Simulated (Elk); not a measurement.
## Collinear magnetic orders of BaMn2Sb2 with Elk

Wanted: the moments of BaMn2Sb2 and the energy of each order that was tried.

Calculated with Elk 11.2.3 (patched build); PBE; all-electron APW+lo, Dirac cores, scalar-relativistic bands.

### Step 1. The structure

It takes space group I4/mmm (No. 139, tetragonal). The conventional cell has a = 4.530 Å, b = 4.530 Å, c = 12.944 Å, α = 90.00°, β = 90.00°, γ = 90.00°. Nearest to Ba lie 8 Sb at 3.66 Å and 8 Mn at 3.95 Å. Mn has 4 Sb at 2.70 Å and 4 Mn at 3.20 Å and 4 Ba at 3.95 Å nearest. Nearest to Sb lie 4 Mn at 2.70 Å and 1 Sb at 3.53 Å and 4 Ba at 3.66 Å. Farther neighbours are not listed.

Coordinates:

```cif
data_structure
_symmetry_space_group_name_H-M 'P 1'
_symmetry_Int_Tables_number 1
_cell_length_a 7.2213
_cell_length_b 7.2213
_cell_length_c 7.2213
_cell_angle_alpha 143.438
_cell_angle_beta 143.438
_cell_angle_gamma 52.668
_cell_volume 132.83
loop_
_atom_site_label
_atom_site_type_symbol
_atom_site_fract_x
_atom_site_fract_y
_atom_site_fract_z
_atom_site_occupancy
Ba1 Ba 0.00000 0.00000 0.00000 1
Mn2 Mn 0.75000 0.25000 0.50000 1
Mn3 Mn 0.25000 0.75000 0.50000 1
Sb4 Sb 0.63623 0.63623 0.00000 1
Sb5 Sb 0.36377 0.36377 0.00000 1
```

The cell comes from a database of computed structures and need not be the stable phase.

### Step 2. Start 1: ferro ++

Parallel moments need no larger cell; this start tests for a ferromagnetic state only.

The last three numbers of an atom's line are a seed field in its sphere. It points against the wanted moment and shrinks by the factor reducebf each loop.

elk.in

```
tasks
  0

xctype
  20

rgkmax
  7.0

nempty
  8

swidth
  0.003675

reducebf
  0.5

epsengy
  1e-05

maxscl
  100

lmaxi
  3

spinpol
  .true.

sppath
  './'

avec
  -4.28051880037 4.28051880037 12.23014118268
  4.28051880037 -4.28051880037 12.23014118268
  4.28051880037 4.28051880037 -12.23014118268

atoms
  3
  'Ba.in'
  1
  0.0000000000 0.0000000000 0.0000000000   0.000000 0.000000 0.000000
  'Mn.in'
  2
  0.7500000000 0.2500000000 0.5000000000   0.000000 0.000000 -0.175000
  0.2500000000 0.7500000000 0.5000000000   0.000000 0.000000 -0.175000
  'Sb.in'
  2
  0.6362330000 0.6362330000 0.0000000000   0.000000 0.000000 0.000000
  0.3637670000 0.3637670000 0.0000000000   0.000000 0.000000 0.000000

ngridk
  10 10 10
```

Command:

```bash
> OMP_NUM_THREADS=4 elk
```

Numbers of over 12 decimals in the logs are rounded to 6 here.

Log:

```text
Warning(init1): few empty states an atom for a second variation :    8.000000000
 they are its basis, with spin, DFT+U, afieldc (12 by default), in Hartree-Fock and RDMFT; 30 and more for pressures
Warning(gndstate): core states of species 3 leak from the muffin-tin :   0.7955210526E-03

--- INFO.OUT ---
┌─────────────────────────┐
│ Elk code version 11.2.3 │
└─────────────────────────┘

All units are atomic (Hartree, Bohr, etc.)

┌─────────────────────────────────────────────────┐
│ Ground-state run starting from atomic densities │
└─────────────────────────────────────────────────┘

Lattice vectors :
  -4.280518800       4.280518800       12.23014118
   4.280518800      -4.280518800       12.23014118
   4.280518800       4.280518800      -12.23014118

Reciprocal lattice vectors :
  0.2270474952E-17  0.7339280120      0.2568729671
  0.7339280120      0.2270474952E-17  0.2568729671
  0.7339280120      0.7339280120      0.5153635661E-17

Unit cell volume      :    896.3637390
Brillouin zone volume :   0.2767294154

Muffin-tin inner radius fraction :   0.1000000000E-01

Nuclei treated as point charges

Species : 1 (Ba)
 parameters loaded from : Ba.in
 name : barium
 nuclear charge    :   -56.00000000
 electronic charge :    56.00000000
 atomic mass :    250331.8071
 muffin-tin radius :    2.800000000
 number of radial points in muffin-tin :   1393
 inner part over the whole radius :   0.9950032293E-02
 number on inner part of muffin-tin    :    996
 approximate nuclear radius :   0.9171481901E-04
 number of mesh points to nuclear radius :    504
 atomic positions (lattice), magnetic fields (Cartesian) :
  1 :   0.00000000  0.00000000  0.00000000    0.00000000  0.00000000  0.00000000

Species : 2 (Mn)
 parameters loaded from : Mn.in
 name : manganese
 nuclear charge    :   -25.00000000
 electronic charge :    25.00000000
 atomic mass :    100145.9370
 muffin-tin radius :    2.400000000
 number of radial points in muffin-tin :    993
 inner part over the whole radius :   0.9953723401E-02
 number on inner part of muffin-tin    :    700
 approximate nuclear radius :   0.7074591925E-04
 number of mesh points to nuclear radius :    330
 atomic positions (lattice), magnetic fields (Cartesian) :
  1 :  -0.25000000  0.25000000  0.50000000    0.00000000  0.00000000 -0.17500000
  2 :   0.25000000 -0.25000000  0.50000000    0.00000000  0.00000000 -0.17500000

Species : 3 (Sb)
 parameters loaded from : Sb.in
 name : antimony
 nuclear charge    :   -51.00000000
 electronic charge :    51.00000000
 atomic mass :    221954.9021
 muffin-tin radius :    2.600000000
 number of radial points in muffin-tin :   1193
 inner part over the whole radius :   0.9886087340E-02
 number on inner part of muffin-tin    :    850
 approximate nuclear radius :   0.8886795689E-04
 number of mesh points to nuclear radius :    429
 atomic positions (lattice), magnetic fields (Cartesian) :
  1 :  -0.36376700 -0.36376700  0.00000000    0.00000000  0.00000000  0.00000000
  2 :   0.36376700  0.36376700  0.00000000    0.00000000  0.00000000  0.00000000

Total number of atoms per unit cell :    5
Total muffin-tin volume :    355.0083474
 ratio of muffin-tin to unit cell volume :   0.3960538920

Spin treatment :
 spin-polarised
 global magnetic field (Cartesian) :    0.000000000       0.000000000       0.000000000
 collinear magnetisation in z-direction

Number of Bravais lattice symmetries :   16
Number of crystal symmetries         :   16
Crystal has inversion symmetry
Real symmetric eigensolver will be used

k-point grid :     10    10    10
k-point offset :    0.000000000       0.000000000       0.000000000
k-point set is reduced with full crystal symmetry group
Total number of k-points :      102

Muffin-tin radius times maximum |G+k| :    7.000000000
 using average radius
Maximum |G+k| for APW functions       :    2.734375000
Maximum (1/2)|G+k|²                   :    3.738403320
Maximum |G| for potential and density :    12.00000000
Constant for pseudocharge density :    8
 order of it for each species :   15  15  15
 order of it for pair densities of each species (exact exchange by exxq0 0: 15) :   12   8  10
Radial integration step length :    1

G-vector grid sizes :     54    54    54
Number of G-vectors :    26155

Maximum angular momentum used for
 APW functions            :    8
 outer part of muffin-tin :    6
 inner part of muffin-tin :    3

Total nuclear charge    :   -208.0000000
Total core charge       :    128.0000000
Total valence charge    :    80.00000000
Total excess charge     :    0.000000000
Total electronic charge :    208.0000000

Effective Wigner radius, rₛ :    1.009510356

Number of empty states         :     40
Total number of valence states :    162
Total number of core states    :    128

Third-order local-orbitals added for an l without core states : T
Total number of local-orbitals :     94

Exchange-correlation functional :     20     0     0
 Perdew-Burke-Ernzerhof, Phys. Rev. Lett. 77, 3865 (1996)
 gradient requirement :    1
 generalised gradient approximation (GGA)

Smearing type :    3
 Fermi-Dirac
Smearing width :   0.3675000000E-02
Effective electronic temperature (K) :    1160.473216

Mixing type :    3
 Broyden mixing, J. Phys. A: Math. Gen. 17, L317 (1984)

Kohn-Sham potential initialised from atomic data

┌──────────────────────────────┐
│ Self-consistent loop started │
└──────────────────────────────┘

┌─────────────────┐
│ Loop number : 1 │
└─────────────────┘

Energies :
 Fermi                       :     0.104749
 sum of occupied eigenvalues :     -14231.562043117
 electron kinetic            :      24721.002315493
 core electron kinetic       :      23920.856868528
 Coulomb                     :     -47500.738723830
 Coulomb potential           :     -38083.517211497
 nuclear-nuclear             :     -2310.7457361154
 electron-nuclear            :     -52343.972618892
 Hartree                     :      7153.9796311768
 Madelung                    :     -28458.980118082
 xc potential                :     -868.79457100454
 xc effective B-field        :    -0.270219
 external B-field            :      0.000000
 exchange                    :     -634.38361223673
 correlation                 :     -10.841026949474
 electron entropic           :    -0.71474963974981E-02
 total energy                :     -23424.968195020
 (external B-field energy excluded from total)

Density of states at Fermi energy :    159.5843887
 (states/Hartree/unit cell)

Estimated indirect band gap :   0.1465969846E-03
 from k-point 41 to k-point 9
Estimated direct band gap   :   0.4545940115E-03
 at k-point 61

Charges :
 core                        :    128.0000000
[...]
species : 3 (Sb)
   atom 1                    :  -0.6977402953E-01
   atom 2                    :  -0.6977402953E-01
 total in muffin-tins        :    5.303078433
 total moment                :    5.413731188

┌─────────────────┐
│ Loop number : 2 │
└─────────────────┘

Energies :
 Fermi                       :     0.108162
 sum of occupied eigenvalues :     -14231.307916794
 electron kinetic            :      24722.178358199
 core electron kinetic       :      23920.921428862
 Coulomb                     :     -47500.243112985
 Coulomb potential           :     -38084.129233258
 nuclear-nuclear             :     -2310.7457361154
 electron-nuclear            :     -52342.336675304
 Hartree                     :      7152.8392984348
 Madelung                    :     -28458.178496356
 xc potential                :     -869.09182367571
 xc effective B-field        :    -0.277765
 external B-field            :      0.000000
 exchange                    :     -634.30141607572
 correlation                 :     -10.840005574408
 electron entropic           :    -0.70352828140173E-02
 total energy                :     -23423.213211719
 (external B-field energy excluded from total)

Density of states at Fermi energy :    157.0009808
 (states/Hartree/unit cell)

Estimated indirect band gap :   0.2242342059E-03
 from k-point 4 to k-point 9
Estimated direct band gap   :   0.1026185845E-02
 at k-point 54

Charges :
 core                        :    128.0000000
 valence                     :    80.00000000
 interstitial                :    8.203233201
 muffin-tins (core leakage)
  species : 1 (Ba)
   atom 1                    :    53.52041831     (  0.5088668438E-05)
  species : 2 (Mn)
   atom 1                    :    24.24913909     ( -0.2246774962E-06)
   atom 2                    :    24.24913909     ( -0.2246774962E-06)
  species : 3 (Sb)
   atom 1                    :    48.88903515     (  0.8218605853E-03)
   atom 2                    :    48.88903515     (  0.8218605853E-03)
 total in muffin-tins        :    199.7967668
 total calculated charge     :    207.9980725
 total charge                :    208.0000000
 error                       :   0.1927502713E-02

Moments :
 interstitial                :   0.1295917111
 muffin-tins
  species : 1 (Ba)
   atom 1                    :  -0.1496426386E-02
  species : 2 (Mn)
   atom 1                    :    2.759118189
   atom 2                    :    2.759118189
  species : 3 (Sb)
   atom 1                    :  -0.6721877892E-01
   atom 2                    :  -0.6721877892E-01
 total in muffin-tins        :    5.382302393
 total moment                :    5.511894105

RMS change in Kohn-Sham potential (target) :    3.683186070     (  0.1000000000E-05)
Absolute change in total energy (target)   :    1.754983301     (  0.1000000000E-04)

[... loops 3 to 19 left out ...]

┌──────────────────┐
│ Loop number : 20 │
└──────────────────┘

Energies :
 Fermi                       :     0.245373
 sum of occupied eigenvalues :     -14209.781403904
 electron kinetic            :      24717.542307841
 core electron kinetic       :      23920.094919628
 Coulomb                     :     -47496.904358751
 Coulomb potential           :     -38086.633159205
 nuclear-nuclear             :     -2310.7457361154
 electron-nuclear            :     -52332.651295099
 Hartree                     :      7146.4926724637
 Madelung                    :     -28453.587779149
 xc potential                :     -840.22051547289
 xc effective B-field        :    -0.470037
 external B-field            :      0.000000
 exchange                    :     -633.79831468026
 correlation                 :     -10.823923129451
 electron entropic           :    -0.53322519387181E-02
 total energy                :     -23423.989620971
 (external B-field energy excluded from total)

Density of states at Fermi energy :    121.2928274
 (states/Hartree/unit cell)

Estimated indirect band gap :   0.6567092221E-04
 from k-point 99 to k-point 58
Estimated direct band gap   :   0.1148773378E-02
 at k-point 59

Charges :
 core                        :    128.0000000
 valence                     :    80.00000000
 interstitial                :    8.666121402
 muffin-tins (core leakage)
  species : 1 (Ba)
   atom 1                    :    53.67577864     (  0.5040036768E-05)
  species : 2 (Mn)
   atom 1                    :    23.66904245     ( -0.2246772048E-06)
   atom 2                    :    23.66904245     ( -0.2246772048E-06)
  species : 3 (Sb)
   atom 1                    :    49.16000753     (  0.7955210678E-03)
   atom 2                    :    49.16000753     (  0.7955210678E-03)
 total in muffin-tins        :    199.3338786
 total calculated charge     :    207.9981535
 total charge                :    208.0000000
 error                       :   0.1846452652E-02

Moments :
 interstitial                :   0.5165516402
 muffin-tins
  species : 1 (Ba)
   atom 1                    :   0.2936704983E-01
  species : 2 (Mn)
   atom 1                    :    3.563255630
   atom 2                    :    3.563255630
  species : 3 (Sb)
   atom 1                    :  -0.6768499759E-01
   atom 2                    :  -0.6768499759E-01
 total in muffin-tins        :    7.020508314
 total moment                :    7.537059954

RMS change in Kohn-Sham potential (target) :   0.1796014352E-06 (  0.1000000000E-05)
Absolute change in total energy (target)   :   0.2830041922E-05 (  0.1000000000E-04)

Convergence targets achieved

┌──────────────────┐
│ Loop number : 21 │
└──────────────────┘

Energies :
 Fermi                       :     0.245373
 sum of occupied eigenvalues :     -14209.781401051
 electron kinetic            :      24717.542312551
 core electron kinetic       :      23920.094922688
 Coulomb                     :     -47496.904359850
 Coulomb potential           :     -38086.633157232
 nuclear-nuclear             :     -2310.7457361154
 electron-nuclear            :     -52332.651299563
 Hartree                     :      7146.4926758281
 Madelung                    :     -28453.587781234
 xc potential                :     -840.22051923161
 xc effective B-field        :    -0.470037
 external B-field            :      0.000000
 exchange                    :     -633.79831503804
 correlation                 :     -10.823923121158
 electron entropic           :    -0.53322325305644E-02
 total energy                :     -23423.989617691
 (external B-field energy excluded from total)

Density of states at Fermi energy :    121.2923339
 (states/Hartree/unit cell)

Estimated indirect band gap :   0.6545021670E-04
 from k-point 99 to k-point 58
Estimated direct band gap   :   0.1148772702E-02
 at k-point 59

Charges :
 core                        :    128.0000000
 valence                     :    80.00000000
 interstitial                :    8.666121114
 muffin-tins (core leakage)
  species : 1 (Ba)
   atom 1                    :    53.67577872     (  0.5040035916E-05)
  species : 2 (Mn)
   atom 1                    :    23.66904264     ( -0.2246775992E-06)
   atom 2                    :    23.66904264     ( -0.2246775992E-06)
  species : 3 (Sb)
   atom 1                    :    49.16000744     (  0.7955210526E-03)
   atom 2                    :    49.16000744     (  0.7955210526E-03)
 total in muffin-tins        :    199.3338789
 total calculated charge     :    207.9981535
 total charge                :    208.0000000
 error                       :   0.1846452664E-02

Moments :
 interstitial                :   0.5165513917
 muffin-tins
  species : 1 (Ba)
   atom 1                    :   0.2936736366E-01
  species : 2 (Mn)
   atom 1                    :    3.563256156
   atom 2                    :    3.563256156
  species : 3 (Sb)
   atom 1                    :  -0.6768518455E-01
   atom 2                    :  -0.6768518455E-01
 total in muffin-tins        :    7.020509307
 total moment                :    7.537060699

┌──────────────────────────────┐
│ Self-consistent loop stopped │
└──────────────────────────────┘

Warning : core states of species 3 leak from the muffin-tin :   0.7955210526E-03

Wrote STATE.OUT
```

Wall time 14 min (4 threads of Arm Neoverse V1, shared host); peak memory 0.74 GiB; 56 min of CPU time.

Spin moment in the muffin-tin sphere by atom:

```csv
atom,spin moment in the muffin-tin sphere (μB)
Ba1,0.03
Mn2,3.56
Mn3,3.56
Sb4,-0.07
Sb5,-0.07
```

Read from the output:

- density of states at the Fermi level: 4.457 states/eV/cell
- moment between the spheres: 0.5166 μB
- magnetization: 7.537 μB
- final state: ferromagnetic

After 21 cycles the largest moment stands at 3.56 μB.

(Continued in part 2 of 2.)

[Logs and program files are shortened in this print: banners, set-up blocks, solver, clock and traceback lines can be left out without a mark of their own.]

[Logs are printed without paths, hosts, clocks, repeated set-up lines and the standing remarks that a program may print on its own settings, such as how far it seeks lower states.]

[Hosts, paths, dates, database ids (printed as entryN), source tags and the programs' standing remarks are cut or masked in the printed files.]

[Where a cell is said to come from a database of computed structures, the database is the Materials Project.]
